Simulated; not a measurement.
# MoS2: what the settings do to the optical spectrum

How far do the settings move the optical read-outs of MoS2?

Method: DFT, PBE, plane-wave PAW, default files, scalar-relativistic, independent-particle optical response without local fields.

## (1) Set-up

The cell holds 3 atoms: 1 Mo and 2 S. Its edges and angles: a = 3.171 Å, b = 3.171 Å, c = 29.915 Å, α = 90.0°, β = 90.0°, γ = 60.0°. It derives from MoS2. One layer cut from layered MoS2. Vacuum lies along c. The height across the vacuum is the one that the program set for its solve, not the one typed.

## (2) Relaxation

Spectra hang on bond lengths, so the cell is first brought to its minimum.

This step: DFT, PBE, plane-wave PAW, default files, scalar-relativistic, relaxation.

Contents of input.yaml:

```yaml
crystal:
  lattice:
    - [3.171, 0.0, 0.0]
    - [1.5855, 2.74616656, 0.0]
    - [0.0, 0.0, 19.05749833]
  atoms:
    - { symbol: Mo, position: [0.33333333, 0.33333333, 0.5] }
    - { symbol: S, position: [0.0, 0.0, 0.41978227] }
    - { symbol: S, position: [0.66666667, 0.66666667, 0.58021773] }
  periodic: [true, true, false]
kpoints:
  mp_grid: { grid: [10, 10, 1] }
scf:
  occupations: { method: fermi_dirac, width: 0.05 }
hamiltonian:
  xc: pbe
  pseudopotentials: { kind: paw }
output:
  forces: true
  stress: true
relax:
  f_tol: 0.02
  max_steps: 50
  cell: {}
```

Started as:

```bash
dft run input.yaml --threads 4 --pin off --max-ram 8192MiB --backend cpu --events-out ev --progress --plain --runs-dir out
```

Numbers of over 12 decimals in the logs are rounded to 6 here.

What it wrote:

```text
[...]
F+E_penalty+E_count = -6761.99344704 eV   max|allowed force component| = 1.237e-2 eV/Å   (the final SCF, on the basis selected at the relaxed cell)
  cell:  # Å, volume = 262.7513 Å³
    - [3.184657, 0, 0]
    - [1.592328, 2.757994, 0]
    - [0, 0, 29.914997]
  atoms:
    - { symbol: Mo, position: [0.333333, 0.333333, 0.318527] }
    - { symbol: S, position: [-2.1531466599604367e-18, 0, 0.265369] }
    - { symbol: S, position: [0.666667, 0.666667, 0.371686] }
[key lines of the parts left out:]
SCF converged after 5 iterations
Free energy (F): -6761.993447 eV
Fermi energy:    -5.105337 eV
P = ½ c Tr σ = -0.0105 N/m
```

Elapsed: 9.9 s, on 4 threads of Intel Xeon Platinum 8175M at 2.50GHz (Skylake/Cascade Lake), shared host; peak memory 0.62 GiB; 25 s of CPU time.

With the open boundary the program solves in a cell lengthened to 29.9 Å along the normal; volumes below are of that cell.

Relaxation path:

```csv
step,energy less that of the first step (eV),largest force component (eV/Å),volume (Å³)
1,0.0000,1.1008,260.50
2,-0.0710,0.1942,261.68
3,-0.0738,0.0124,262.75
4*,-0.0738,0.0124,262.75
```

Relaxation steps marked * repeat the geometry before them on a plane-wave basis chosen anew for their cell, so energy and pressure can jump there.

Forces are held to the 12 operations that the run works with; a distortion that breaks them can't arise in this run.

```csv
cell as run,before,after,change
a (Å),3.171,3.185,+0.4 %
b (Å),3.171,3.185,+0.4 %
```

The atoms that moved most (Å, along periodic axes as changes of fractional coordinates times the final cell, across vacuum about the mean position):

```csv
atom,dx,dy,dz,length
S3,0.000,0.000,0.061,0.061
S2,0.000,0.000,-0.061,0.061
```

Final coordinates:

```xyz
3
Lattice="3.1847 0.0000 0.0000 1.5923 2.7580 0.0000 0.0000 0.0000 29.9150" Properties=species:S:1:pos:R:3
Mo    1.5923    0.9193    9.5287
S     0.0000    0.0000    7.9385
S     3.1847    1.8387   11.1190
```

The relaxation ends with a largest force component of 0.012 eV/Å.

## (3) Spectrum

With the density converged, the vertical transitions are summed over the zone.

This step: DFT, PBE, plane-wave PAW, default files, scalar-relativistic, independent-particle optical response without local fields.

Contents of input.yaml:

```yaml
crystal:
  lattice:
    - [3.1846569968, 0.0, 0.0]
    - [1.5923284984, 2.7579938616, 0.0]
    - [0.0, 0.0, 18.18]
  atoms:
    - { symbol: Mo, position: [0.3333333333, 0.3333333333, 0.5] }
    - { symbol: S, position: [0.0, 0.0, 0.4125276644] }
    - { symbol: S, position: [0.6666666667, 0.6666666667, 0.5874723356] }
kpoints:
  mp_grid: { grid: [13, 13, 1] }
scf:
  occupations: { method: fermi_dirac, width: 0.1 }
hamiltonian:
  xc: pbe
  pseudopotentials: { kind: paw }
output:
  optics:
    e_range: [0, 12]
    de: 0.05
    sigma: 0.1
    drude_damping: 0.03
    nscf_kmesh: { grid: [24, 24, 1] }
    bands: { spectra_wanted_up_to: 12 }
```

What it wrote:

```text
[...]
Crystal: 3 atoms, lattice volume = 159.680 Å³
Basis set: ecut = 420 eV, 3145 PW (Γ)
Bands: 17, of which v1, the nominal top of the filled ones, is band 13 counted from 1 (12 counted from 0)
[...]
k-points: 21 of 169
[...]
SCF 1 converged in 9 iterations: F = -6762.001332 eV  dr2 = 5.80e-13
[...]
SCF converged after 9 iterations
Free energy (F): -6762.001332 eV
[...]
Fermi energy:    0.285223 eV
[...]
(head of the table of spectra)
# intraband_term = drude
# n_periodic_directions = 2
# eps1_interband_at_0(xx yy zz xy xz yz) = 52.941332 52.941332 3.765856 0.000000 0.000000 0.000000
# eps1_interband_at_0_completed(xx yy zz) = 52.961604 52.961604 3.785982
# k_sum = mesh_cells
# eps2_relative_error = 0.0008
# drude_weight_relative_error = 0.0021
# eps1_interband_at_0_relative_error = 0.0040
# f_sum_interband_n_eff(xx yy zz) = 19.154976 19.154976 19.784937
# f_sum_interband_n_eff_momentum_only(xx yy zz) = 20.708865 20.708865 21.347728
# fermi_ev = 0.295929
# fermi_mp_grid = 24 24 1
# fermi_mp_shift = 0 0 0
# occupation_method = fermi_dirac
# smearing_width_ev = 1e-1
# drude_damping_ev = 3e-2
# drude_plasma_energy_squared_ev2(xx yy zz xy xz yz) = 4.911168 4.911168 0.000000 0.000000 0.000000 0.000000
# drude_plasma_energy_ev(xx yy zz) = 2.216115 2.216115 0.000000
# f_sum_intraband_n_eff(xx yy zz) = 0.568748 0.568748 0.000000
# f_sum_n_eff(xx yy zz) = 19.723725 19.723725 19.784937 of n_electrons = 26.000000
```

Elapsed: 31 s, on 4 threads; peak memory 1.3 GiB; 2 min of CPU time.

This step gave:

| Property | Result |
| --- | --- |
| strongest absorbance peak | 4.496 eV |
| peak absorbance | 21.21 % |
| bands summed | 48 |
| spectra valid up to | 18.26 eV |
| program's estimate of the k-sum error in Im epsilon | 0.08 % |
| electrons in the f-sum | 19.72 |

The absorbance of the free sheet, E ∥ x or y has structure finer than the step of the table below, so its rows give means over 0.25 eV, whole bins alone (the curve runs from 0.3 to 12 eV). Peaks (eV: height): 1.250: 15.0, 4.500: 21.2, 5.550: 18.7, 7.550: 13.4, 9.400: 15.1, 10.800: 16.4, 11.200: 16.4.

Table of absorbance of the free sheet, E ∥ x or y by photon energy; means over each step:

```csv
photon energy (eV),"absorbance of the free sheet, E ∥ x or y (%)"
0.50,4.73
0.75,5.70
1.00,9.16
1.25,13.5
1.50,8.42
1.75,5.99
2.00,6.30
2.25,6.71
2.50,6.33
2.75,5.58
3.00,5.72
3.25,6.40
3.50,6.72
3.75,7.89
4.00,8.26
4.25,11.3
4.50,20.1
4.75,16.1
5.00,13.2
5.25,14.6
5.50,17.3
5.75,15.7
6.00,12.0
6.25,10.1
6.50,6.90
6.75,6.64
7.00,8.16
7.25,6.96
7.50,11.8
7.75,8.44
8.00,8.07
8.25,6.80
8.50,5.60
8.75,7.09
9.00,10.3
9.25,12.9
9.50,13.0
9.75,10.9
10.00,11.6
10.25,12.2
10.50,13.4
10.75,15.8
11.00,14.9
11.25,15.8
11.50,13.8
11.75,11.9
```

## (4) Biaxial strain, x -2.0 %, y -2.0 %

Deforming the cell changes overlaps and with them gaps and oscillator strengths.

input.yaml, as its differences from that of step 3:

```diff
@@ -2,4 +2,4 @@
   lattice:
-    - [3.1846569968, 0.0, 0.0]
-    - [1.5923284984, 2.7579938616, 0.0]
+    - [3.1209638569, 0.0, 0.0]
+    - [1.5604819285, 2.7028339844, 0.0]
     - [0.0, 0.0, 18.18]
```

What it wrote:

```text
[...]
Crystal: 3 atoms, lattice volume = 153.356 Å³
Basis set: ecut = 420 eV, 2977 PW (Γ)
Bands: 17, of which v1, the nominal top of the filled ones, is band 13 counted from 1 (12 counted from 0)
[...]
k-points: 21 of 169
[...]
SCF 1 converged in 9 iterations: F = -6761.961435 eV  dr2 = 6.14e-13
[...]
SCF converged after 9 iterations
Free energy (F): -6761.961435 eV
[...]
Fermi energy:    0.550705 eV
[...]
(head of the table of spectra)
# intraband_term = drude
# n_periodic_directions = 2
[...]
# eps1_interband_at_0_completed(xx yy zz) = 63.065076 63.065076 3.835602
# k_sum = mesh_cells
# eps2_relative_error = 0.0007
# drude_weight_relative_error = 0.0020
# eps1_interband_at_0_relative_error = 0.0046
# f_sum_interband_n_eff(xx yy zz) = 19.179753 19.179753 19.846568
# f_sum_interband_n_eff_momentum_only(xx yy zz) = 20.751374 20.751374 21.401618
# fermi_ev = 0.565597
# fermi_mp_grid = 24 24 1
# fermi_mp_shift = 0 0 0
# occupation_method = fermi_dirac
# smearing_width_ev = 1e-1
# drude_damping_ev = 3e-2
[...]
# drude_plasma_energy_ev(xx yy zz) = 2.277418 2.277418 0.000000
# f_sum_intraband_n_eff(xx yy zz) = 0.576863 0.576863 0.000000
# f_sum_n_eff(xx yy zz) = 19.756617 19.756617 19.846568 of n_electrons = 26.000000
```

The job ended after 29 s (4 threads; peak memory 1.3 GiB).

This step gave:

| Item | Value |
| --- | --- |
| strongest absorbance peak | 4.765 eV |
| peak absorbance | 19.81 % |
| bands summed | 47 |
| spectra valid up to | 18.48 eV |
| program's estimate of the k-sum error in Im epsilon | 0.07 % |
| electrons in the f-sum | 19.76 |

The atoms keep their fractional positions in the strained cell; they aren't relaxed.

The absorbance of the free sheet has structure finer than the step of the table below, so its rows give means over 0.5 eV, whole bins alone (the curve runs from 0.3 to 12 eV). Peaks (eV: height): base run 1.25: 15.0, 4.50: 21.2, 5.55: 18.7, 7.55: 13.4, 9.40: 15.1, 10.80: 16.4, 11.20: 16.4; biaxial strain, x -2.0 %, y -2.0 % 1.45: 15.4, 4.75: 19.8, 5.65: 18.8, 7.75: 14.0, 9.85: 14.9, 10.20: 14.6, 11.10: 16.6.

The runs together. Table of absorbance of the free sheet by photon energy; means over each step:

```csv
photon energy (eV),base run (%),"biaxial strain, x -2.0 %, y -2.0 % (%)"
1.0,9.57,7.25
1.5,9.15,12.3
2.0,6.33,7.75
2.5,6.28,7.00
3.0,5.73,6.26
3.5,6.65,6.47
4.0,8.68,8.69
4.5,17.9,15.4
5.0,13.7,15.0
5.5,16.6,15.9
6.0,12.4,13.9
6.5,7.46,10.4
7.0,7.39,8.33
7.5,10.2,9.53
8.0,7.77,8.34
8.5,5.87,8.26
9.0,10.0,8.69
9.5,12.6,12.3
10.0,11.6,13.7
10.5,13.7,13.4
11.0,15.5,15.8
11.5,13.8,15.1
```

The strongest peak goes from 4.50 to 4.76 eV, at about the same cost.

## (5) Summary of results

```json
{
 "strongest absorbance peak": "4.50 eV",
 "peak absorbance": "21.2 %"
}
```

In the base run the highest peak of the absorbance, the carriers’ rise at the lowest energies apart, is 21.2 % of normally incident light, at 4.50 eV (E ∥ x, up to 12 eV). The carriers' damping of 0.03 eV is typed, not computed; it shapes the response at the lowest energies. The run has no spin polarisation; magnetic order or correlation, untested here, could change the spectrum. In the base run the cell is 18.2 Å high, and the in-plane polarisability is (ε − 1) times that height over 4π; a run in another cell uses its own height. The Fermi-Dirac width of 0.1 eV acts as an electron temperature of 1200 K in the carriers' term.

[Logs are printed without paths, hosts, clocks, repeated set-up lines and the standing remarks that a program may print on its own settings, such as how far it seeks lower states.]

[Hosts, paths, dates, database ids (printed as entryN), source tags and the programs' standing remarks are cut or masked in the printed files.]
